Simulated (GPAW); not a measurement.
# A resonance of the F K edge of CaF2 (Fluorite, Fm-3m) against bond length

The cell was scaled uniformly, with the atoms at fixed fractional places, and the F K spectrum of atom 2 (4 Ca at 2.37 Å (tetrahedral, site symmetry -43m) at V × 1) was computed each time (GPAW, PBE, full core hole (charged cell), 12-atom cell with 5.5 Å between holes, 4×4×4 k points, dipole transitions, Gaussian full width 0.9 eV up to 4 eV, rising linearly to 3.5 eV at 25 eV). One of the maxima over 12 eV that can be followed through the series is drawn at random; its energy counts from each run's own zero, the lowest empty level, and is refined by a parabola through three grid points.

| volume | nearest distance R (Å) | maximum (eV) |
| --- | --- | --- |
| V × 1 | 2.365 | 17.94 |
| V × 1.03 | 2.389 | 17.67 |
| V × 1.06 | 2.412 | 17.41 |
| V × 1.09 | 2.434 | ? |

A scattering resonance should follow E = a + b/R². Fit this to the given rows and predict the maximum at V × 1.09.

With x = 1/R²: 0.17879, 0.17521 and 0.17189 Å⁻², mean 0.17530; the mean of E is 17.673 eV. Σ(x − x̄)(E − Ē) = 0.001829 and Σ(x − x̄)² = 2.382e-05, so b = 76.8 eV Å² and a = 17.673 − 76.8 × 0.17530 = 4.21 eV. The line passes the given rows within 0.00 eV. At R = 2.434 Å, x = 0.16879 and E = 17.17 eV. The run gives 17.15 eV: the extrapolation misses by +0.02 eV, against a total move of 0.79 eV over the series. The offset a shouldn't be read as the rule's energy origin: the zero itself moves with volume. Over so small a range of R any smooth trend fits this form. The holes are only 5.5 Å apart, so the shape is probably not converged with cell size; no larger cell was run here. The mesh is coarse (0.29 Å⁻¹ between points), so small maxima may be mesh ripples.

Measured cost of this study's runs, whether or not they are used above (GPAW, PBE, CaF2, cutoff 500 eV), all on 2 MPI ranks of Arm Neoverse V2, shared host:

| run | atoms | k-mesh | spectrum's k-mesh | empty bands | core hole | wall time |
| --- | --- | --- | --- | --- | --- | --- |
| SCF | 3 | 8×8×8 | – | – | – | 5.7 s |
| core-level spectrum | 12 | 4×4×4 | 4×4×4 | 100 | FCH | 2.1 min |
| core-level spectrum | 12 | 3×3×3 | 4×4×4 | 103 | FCH | 1.8 min |
| core-level spectrum | 12 | 3×3×3 | 4×4×4 | 106 | FCH | 1.9 min |
| core-level spectrum | 12 | 3×3×3 | 4×4×4 | 109 | FCH | 1.8 min |

[Hosts, paths, dates, database ids (printed as entryN), source tags and the programs' standing remarks are cut or masked in the printed files.]

[Lists of maxima count a maximum above −3 eV only where it reaches 4 % of the highest in the window and stands out from its surroundings by 2 % of it (1.5 % where it reaches 55 %); shoulders and weaker maxima are passed over, and of the rest the first, up to two pre-edge ones and the few strongest are named.]
